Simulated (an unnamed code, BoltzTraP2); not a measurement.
# BAs: deformation potentials from strained cells

Wanted: volume and shear deformation potentials of BAs, with elastic constants from the same runs.

Method: DFT LDA, scalar-relativistic, plane waves, PAW, in the unnamed code.

### 1. Starting point

Symmetry: F-43m, No. 216, cubic system. The conventional cell has a = 4.777 Å, b = 4.777 Å, c = 4.777 Å, α = 90.00°, β = 90.00°, γ = 90.00°. Nearest to B lie 4 As at 2.07 Å. Nearest to As lie 4 B at 2.07 Å. Farther neighbours are not listed.

### 2. Run at the given cell

The cell keeps its given size, so that the results do not carry the functional's error in volume. Symmetry or small forces leave the ions in place.

input.yaml

```yaml
crystal:
  lattice:
    - [0.0, 2.3885, 2.3885]
    - [2.3885, 0.0, 2.3885]
    - [2.3885, 2.3885, 0.0]
  atoms:
    - { symbol: B, position: [0.0, 0.0, 0.0] }
    - { symbol: As, position: [0.75, 0.75, 0.75] }
kpoints:
  mp_grid: { grid: [10, 10, 10] }
hamiltonian:
  xc: lda
scf:
  occupations: { method: gaussian, width: 0.02 }
output:
  forces: true
  stress: true
  eigenvalues: true
  populations: true
```

Command:

```bash
dft run input.yaml --threads 4 --pin off --max-ram 9216MiB --backend cpu --events-out ev --progress --plain --runs-dir out
```

Numbers of over 12 decimals in the logs are rounded to 6 here.

What it wrote:

```text
Engine: dft, aarch64-unknown-linux-gnu
Pseudopotentials: kind: paw
Pseudopotential: B, paw, valence charge 3, recommended cutoff 420 eV (normal), B.paw
Pseudopotential: As, paw, valence charge 15, recommended cutoff 420 eV (normal), As.paw
Functional definition: SPW92
  exchange = slater_x
  correlation = pw_c
Crystal: 2 atoms, lattice volume = 27.252 Å³
Basis set: ecut = 420 eV, 531 PW (Γ)
[...]
k-point 1: bands = [... 5 lower, -4.3873, 9.4512, 10.5398, 10.5398, 14.2244, 14.4895, 14.4895, 16.3644]
  k-point 2: bands = [... 5 lower, -3.9050, 7.0942, 9.9673, 9.9673, 14.0121, 15.2045, 15.2045, 17.9550]
  k-point 46: bands = [... 5 lower, -0.2925, 2.8551, 5.4769, 5.7304, 15.3352, 15.6152, 18.6440, 18.6775]
--- Löwdin populations: 2 sites ---
  site symbol       q [e]
     0      B      3.5644
     1     As     14.3988
  spilling = 0.002042 (of n_electrons = 18.000000)
[key lines of the parts left out:]
SCF converged after 6 iterations
Free energy (F): -4923.519197 eV
Fermi energy:    11.405163 eV
P = ⅓ Tr σ = -3.9275 GPa (-39.275 kbar)
```

The job ended after 0.74 s (4 threads of Arm Neoverse V1, shared host; peak memory 0.3 GiB; 2.2 s of CPU time).

This step gave:

```
free energy                         : -4923.5192 eV
pressure                            : -3.928 GPa
energy per atom                     : -2461.7596 eV
volume per atom                     : 13.63 Å³
VBM k                               : 0, 0, 0
CBM k                               : 0, 0.4, 0.4
gap on the ground-state mesh        : 1.129 eV
direct gap on the ground-state mesh : 3.253 eV
```

At this level the gap is 1.13 eV on the k-mesh of the self-consistent run, which can miss the band edges.

### 3. Effective masses

Central differences along 13 directions give the curvature at each extremum. Two step lengths are used, which the caption names.

input.yaml, the sections that differ from step 2:

```yaml
scf:
  occupations: { method: gaussian, width: 0.01 }
  n_extra_bands: 8
output:
  eigenvalues: true
  eigenstates:
    kpoints:
      - [0.0, 0.400286844, 0.400286844]
      - [0.0, 0.403327977, 0.403327977]
      - [0.003041133, 0.400286844, 0.403327977]
      - [0.003041133, 0.403327977, 0.400286844]
      - [0.002150406, 0.40243725, 0.404587655]
      - [-0.002150406, 0.40243725, 0.400286844]
      - [0.002150406, 0.404587655, 0.40243725]
      - [-0.002150406, 0.400286844, 0.40243725]
      [... 98 more points cut here ...]
checkpoint:
  read: start.run
  write: ck
  compress: false
  write_wavefunctions: false
  write_every: 100000
# crystal, kpoints, hamiltonian: as in step 2
```

What it wrote:

```text
[...]
Crystal: 2 atoms, lattice volume = 27.252 Å³
Basis set: ecut = 420 eV, 531 PW (Γ)
Bands: 17, of which v1, the nominal top of the filled ones, is band 9 counted from 1 (8 counted from 0)
Symmetry: 24 space group operations
[...]
k-points: 47 of 1000 (time reversal used)
[...]
--- Band table (eV; the first three rows and the last of 47) ---
  k-point 0: bands = [... 5 lower, -4.5508, 10.8406, 10.8406, 10.8406, 14.0938, 14.0938, 14.0938, 15.4874, ... 4 higher]
  k-point 1: bands = [... 5 lower, -4.3873, 9.4512, 10.5398, 10.5398, 14.2244, 14.4895, 14.4895, 16.3644, ... 4 higher]
  k-point 2: bands = [... 5 lower, -3.9050, 7.0942, 9.9673, 9.9673, 14.0121, 15.2045, 15.2045, 17.9550, ... 4 higher]
  k-point 46: bands = [... 5 lower, -0.2925, 2.8551, 5.4768, 5.7304, 15.3352, 15.6152, 18.6440, 18.6775, ... 4 higher]
[key lines of the parts left out:]
SCF converged after 2 iterations
Free energy (F): -4923.519197 eV
Fermi energy:    11.405250 eV
```

Elapsed: 1.4 s, on 4 threads; peak memory 0.29 GiB; 4.7 s of CPU time.

Numbers from this step:

| Quantity | Value |
| --- | --- |
| gap | 1.129 eV |
| least direct gap at the extrema | 3.253 eV |

Principal masses from central differences at 0.008 and 0.03 1/Å; none where several bands meet, where no mass tensor could be fitted or where the gap at the point is too small for a parabola. Band extrema:

```
      band     point  k1      k2      k3  valleys in the zone  degeneracy  E - E_VBM (eV)  direct gap there (eV)  m1 (m_e)  m2 (m_e)  m3 (m_e)  DOS mass of one valley (m_e)  conductivity mass (m_e)  non-parabolicity (1/eV)
conduction  Γ-X 0.80   0  0.4003  0.4003                    6           1           1.129                  4.974     0.214     0.214      1.11                         0.371                    0.293                        -
   valence         Γ   0       0       0                    1           3               0                  3.253         -         -         -                             -                        -                        -
```

The refined gap is 1.129 eV, within a few meV of the value on the ground-state mesh. The valence top is threefold here, which spin–orbit coupling would split.

### 4. Strained cell: uniform, +0.5 %

Uniform scaling of the cell gives the volume potentials and the stiffness against it.

The cell differs from the one that the last finished run ended in (a 3.378 → 3.395 Å, b 3.378 → 3.395 Å, c 3.378 → 3.395 Å).

input.yaml

```yaml
crystal:
  lattice:
    - [0.0, 2.4004425, 2.4004425]
    - [2.4004425, 0.0, 2.4004425]
    - [2.4004425, 2.4004425, 0.0]
  atoms:
    - { symbol: B, position: [0.0, 0.0, 0.0] }
    - { symbol: As, position: [0.75, 0.75, 0.75] }
kpoints:
  mp_grid: { grid: [8, 8, 8] }
hamiltonian:
  xc: lda
scf:
  occupations: { method: gaussian, width: 0.01 }
  n_extra_bands: 8
output:
  forces: true
  stress: true
  eigenvalues: true
  eigenstates:
    kpoints:
      - [0.0, 0.400286844, 0.400286844]
      - [0.400286844, 0.0, 0.400286844]
      - [0.400286844, 0.400286844, 0.0]
      - [0.0, 0.0, 0.0]
  write_potential: true
  volumetric_format: npy
```

What it wrote:

```text
[...]
Crystal: 2 atoms, lattice volume = 27.663 Å³
Basis set: ecut = 420 eV, 537 PW (Γ)
Bands: 17, of which v1, the nominal top of the filled ones, is band 9 counted from 1 (8 counted from 0)
Symmetry: 24 space group operations
[...]
k-points: 29 of 512 (time reversal used)
[...]
k-point 0: bands = [... 5 lower, -4.6521, 10.6052, 10.6052, 10.6052, 13.8391, 13.8391, 13.8391, 15.0626, ... 4 higher]
  k-point 1: bands = [... 5 lower, -4.4006, 8.6618, 10.1756, 10.1756, 13.8982, 14.4049, 14.4049, 16.3799, ... 4 higher]
  k-point 2: bands = [... 5 lower, -3.6696, 5.7316, 9.4774, 9.4774, 13.5589, 15.1968, 15.1968, 18.3068, ... 4 higher]
  k-point 28: bands = [... 5 lower, -0.4617, 2.7485, 5.1983, 5.4919, 15.7989, 16.3765, 17.2774, 17.5590, ... 4 higher]
[key lines of the parts left out:]
SCF converged after 6 iterations
Free energy (F): -4923.504463 eV
Fermi energy:    11.183063 eV
P = ⅓ Tr σ = -5.8255 GPa (-58.255 kbar)
```

Run time: 0.72 s. Hardware: 4 threads; peak memory 0.29 GiB.

From the run's Fermi level; bands 1 to 9 are filled. Levels at the listed points:

| k1 | k2 | k3 | band 7 (eV) | band 8 (eV) | band 9 (eV) | band 10 (eV) | band 11 (eV) | band 12 (eV) |
| --- | --- | --- | --- | --- | --- | --- | --- | --- |
| 0 | 0.4003 | 0.4003 | -7.777 | -4.364 | -4.364 | 0.5639 | 1.629 | 9.608 |
| 0.4003 | 0 | 0.4003 | -7.777 | -4.364 | -4.364 | 0.5639 | 1.629 | 9.608 |
| 0.4003 | 0.4003 | 0 | -7.777 | -4.364 | -4.364 | 0.5639 | 1.629 | 9.608 |
| 0 | 0 | 0 | -0.5778 | -0.5778 | -0.5778 | 2.656 | 2.656 | 2.656 |

The pressure is -5.83 GPa.

The run ends at a pressure of -5.83 GPa.

### 5. Strained cell: uniform, -0.5 %

The same strain reversed: the difference of the two runs gives the linear term.

The cell differs from the one that the last finished run ended in (a 3.395 → 3.361 Å, b 3.395 → 3.361 Å, c 3.395 → 3.361 Å).

input.yaml, as its differences from that of step 4:

```diff
@@ -2,5 +2,5 @@
   lattice:
-    - [0.0, 2.4004425, 2.4004425]
-    - [2.4004425, 0.0, 2.4004425]
-    - [2.4004425, 2.4004425, 0.0]
+    - [0.0, 2.3765575, 2.3765575]
+    - [2.3765575, 0.0, 2.3765575]
+    - [2.3765575, 2.3765575, 0.0]
   atoms:
```

What it wrote:

```text
[...]
Crystal: 2 atoms, lattice volume = 26.846 Å³
Basis set: ecut = 420 eV, 531 PW (Γ)
Bands: 17, of which v1, the nominal top of the filled ones, is band 9 counted from 1 (8 counted from 0)
Symmetry: 24 space group operations
[...]
k-points: 29 of 512 (time reversal used)
[...]
k-point 0: bands = [... 5 lower, -4.4466, 11.0821, 11.0821, 11.0821, 14.3542, 14.3542, 14.3542, 15.9212, ... 4 higher]
  k-point 1: bands = [... 5 lower, -4.1879, 9.1108, 10.6376, 10.6376, 14.4947, 14.9380, 14.9380, 17.1507, ... 4 higher]
  k-point 2: bands = [... 5 lower, -3.4347, 6.1141, 9.9195, 9.9195, 14.1952, 15.7416, 15.7416, 18.9970, ... 4 higher]
  k-point 28: bands = [... 5 lower, -0.0866, 3.0904, 5.4934, 5.7939, 16.2865, 17.0196, 17.8232, 18.2260, ... 4 higher]
[key lines of the parts left out:]
SCF converged after 6 iterations
Free energy (F): -4923.524385 eV
Fermi energy:    11.647807 eV
P = ⅓ Tr σ = -1.8965 GPa (-18.965 kbar)
```

Run time: 0.69 s. Hardware: 4 threads; peak memory 0.29 GiB.

From the run's Fermi level; bands 1 to 9 are filled. Levels at the listed points:

| k1 | k2 | k3 | band 7 (eV) | band 8 (eV) | band 9 (eV) | band 10 (eV) | band 11 (eV) | band 12 (eV) |
| --- | --- | --- | --- | --- | --- | --- | --- | --- |
| 0 | 0.4003 | 0.4003 | -7.874 | -4.471 | -4.471 | 0.55 | 1.622 | 9.871 |
| 0.4003 | 0 | 0.4003 | -7.874 | -4.471 | -4.471 | 0.55 | 1.622 | 9.871 |
| 0.4003 | 0.4003 | 0 | -7.874 | -4.471 | -4.471 | 0.55 | 1.622 | 9.871 |
| 0 | 0 | 0 | -0.5657 | -0.5657 | -0.5657 | 2.706 | 2.706 | 2.706 |

The pressure is -1.90 GPa.

The run ends at a pressure of -1.90 GPa.

### 6. Strained cell: along z, +0.5 %

A stretch along z lowers the symmetry: it can split degenerate edges and shift valleys on the z axis against those on x and y.

The cell differs from the one that the last finished run ended in (a 3.361 → 3.386 Å, b 3.361 → 3.386 Å, c 3.361 → 3.378 Å).

input.yaml, as its differences from that of step 5:

```diff
@@ -2,5 +2,5 @@
   lattice:
-    - [0.0, 2.3765575, 2.3765575]
-    - [2.3765575, 0.0, 2.3765575]
-    - [2.3765575, 2.3765575, 0.0]
+    - [0.0, 2.3885, 2.4004425]
+    - [2.3885, 0.0, 2.4004425]
+    - [2.3885, 2.3885, 0.0]
   atoms:
```

What it wrote:

```text
[...]
Crystal: 2 atoms, lattice volume = 27.389 Å³
Basis set: ecut = 420 eV, 533 PW (Γ)
Bands: 17, of which v1, the nominal top of the filled ones, is band 9 counted from 1 (8 counted from 0)
Symmetry: 8 space group operations
[...]
k-points: 59 of 512 (time reversal used)
[...]
k-point 0: bands = [... 5 lower, -4.5843, 10.7301, 10.7785, 10.7785, 13.9984, 13.9984, 14.0303, 15.3456, ... 4 higher]
  k-point 1: bands = [... 5 lower, -4.3305, 8.8099, 10.3099, 10.3459, 14.0946, 14.5727, 14.5897, 16.6332, ... 4 higher]
  k-point 2: bands = [... 5 lower, -3.5921, 5.8578, 9.6000, 9.6461, 13.7679, 15.3736, 15.3800, 18.5351, ... 4 higher]
  k-point 58: bands = [... 5 lower, -0.5204, 2.3489, 6.7451, 6.7451, 12.1473, 12.2359, 21.9634, 21.9634, ... 4 higher]
[key lines of the parts left out:]
SCF converged after 6 iterations
Free energy (F): -4923.513064 eV
Fermi energy:    11.333672 eV
P = ⅓ Tr σ = -4.5741 GPa (-45.741 kbar)
```

The job ended after 1.1 s (4 threads; peak memory 0.31 GiB; 3.5 s of CPU time).

From the run's Fermi level; bands 1 to 9 are filled. Levels at the listed points:

```csv
k1,k2,k3,band 7 (eV),band 8 (eV),band 9 (eV),band 10 (eV),band 11 (eV),band 12 (eV)
0,0.4003,0.4003,-7.791,-4.416,-4.407,0.5405,1.615,9.643
0.4003,0,0.4003,-7.791,-4.416,-4.407,0.5405,1.615,9.643
0.4003,0.4003,0,-7.838,-4.367,-4.367,0.6049,1.659,9.696
0,0,0,-0.6036,-0.5551,-0.5551,2.665,2.665,2.697
```

The run ends at a pressure of -4.57 GPa.

### 7. Strained cell: along z, -0.5 %

The same strain reversed: the difference of the two runs gives the linear term.

The cell differs from the one that the last finished run ended in (a 3.386 → 3.369 Å, b 3.386 → 3.369 Å, γ 59.8 → 60.2°).

input.yaml, as its differences from that of step 6:

```diff
@@ -2,4 +2,4 @@
   lattice:
-    - [0.0, 2.3885, 2.4004425]
-    - [2.3885, 0.0, 2.4004425]
+    - [0.0, 2.3885, 2.3765575]
+    - [2.3885, 0.0, 2.3765575]
     - [2.3885, 2.3885, 0.0]
```

What it wrote:

```text
[...]
Crystal: 2 atoms, lattice volume = 27.116 Å³
Basis set: ecut = 420 eV, 531 PW (Γ)
Bands: 17, of which v1, the nominal top of the filled ones, is band 9 counted from 1 (8 counted from 0)
Symmetry: 8 space group operations
[...]
k-points: 59 of 512 (time reversal used)
[...]
k-point 0: bands = [... 5 lower, -4.5158, 10.9053, 10.9053, 10.9536, 14.1593, 14.1914, 14.1914, 15.6318, ... 4 higher]
  k-point 1: bands = [... 5 lower, -4.2596, 8.9596, 10.4637, 10.5001, 14.2933, 14.7514, 14.7665, 16.8901, ... 4 higher]
  k-point 2: bands = [... 5 lower, -3.5138, 5.9854, 9.7473, 9.7937, 13.9800, 15.5542, 15.5626, 18.7653, ... 4 higher]
  k-point 58: bands = [... 5 lower, -0.3465, 2.5071, 6.7996, 6.7996, 12.2149, 12.3078, 22.2259, 22.2259, ... 4 higher]
[key lines of the parts left out:]
SCF converged after 6 iterations
Free energy (F): -4923.519746 eV
Fermi energy:    11.485599 eV
P = ⅓ Tr σ = -3.2655 GPa (-32.655 kbar)
```

Elapsed: 1 s, on 4 threads; peak memory 0.31 GiB; 3.4 s of CPU time.

From the run's Fermi level; bands 1 to 9 are filled. Levels at the listed points:

```csv
k1,k2,k3,band 7 (eV),band 8 (eV),band 9 (eV),band 10 (eV),band 11 (eV),band 12 (eV)
0,0.4003,0.4003,-7.851,-4.419,-4.409,0.5821,1.645,9.732
0.4003,0,0.4003,-7.851,-4.419,-4.409,0.5821,1.645,9.732
0.4003,0.4003,0,-7.804,-4.46,-4.46,0.5167,1.601,9.789
0,0,0,-0.5803,-0.5803,-0.532,2.674,2.706,2.706
```

The run ends at a pressure of -3.27 GPa.

### 8. Strained cell: shear along [111], +0.5 %

A shear along [111] gives the trigonal potential and C44. The ions follow it, since the sublattices can shift against each other.

The cell differs from the one that the last finished run ended in (a 3.369 → 3.395 Å, b 3.369 → 3.395 Å, c 3.378 → 3.395 Å, α 59.9 → 59.3°, β 59.9 → 59.3°, γ 60.2 → 59.3°).

input.yaml, as its differences from that of step 7:

```diff
@@ -2,5 +2,5 @@
   lattice:
-    - [0.0, 2.3885, 2.3765575]
-    - [2.3885, 0.0, 2.3765575]
-    - [2.3885, 2.3885, 0.0]
+    - [0.023885, 2.4004425, 2.4004425]
+    - [2.4004425, 0.023885, 2.4004425]
+    - [2.4004425, 2.4004425, 0.023885]
   atoms:
@@ -27 +27,5 @@
   volumetric_format: npy
+relax:
+  adjacent_minimum: "off"
+  f_tol: 0.002
+  max_steps: 30
```

What it wrote:

```text
[...]
k-point 64: bands = [... 5 lower, -1.8075, 2.0881, 9.1280, 9.1280, 13.7124, 15.6870, 15.6870, 19.6413, ... 4 higher]
--- Relaxed structure (4 steps of the walk, 4 accepted, 0 SCFs on fresh bases) ---
  F+E_penalty+E_count = -4923.51325558 eV   max|allowed force component| = 1.057e-4 eV/Å
  atoms:
    - { symbol: B, position: [-0.000398257, -0.000398257, -0.000398257] }
    - { symbol: As, position: [0.750398, 0.750398, 0.750398] }
[key lines of the parts left out:]
SCF converged after 2 iterations
Free energy (F): -4923.513256 eV
Fermi energy:    11.430482 eV
P = ⅓ Tr σ = -3.8951 GPa (-38.951 kbar)
```

Run time: 3 s. Hardware: 4 threads; peak memory 0.33 GiB.

[end of part 1 of 2]

[Launcher and loader lines and one remark on files are left out of these logs.]

[Logs are printed without paths, hosts, clocks, repeated set-up lines and the standing remarks that a program may print on its own settings, such as how far it seeks lower states.]

[Hosts, paths, dates, database ids (printed as entryN), source tags and the programs' standing remarks are cut or masked in the printed files.]
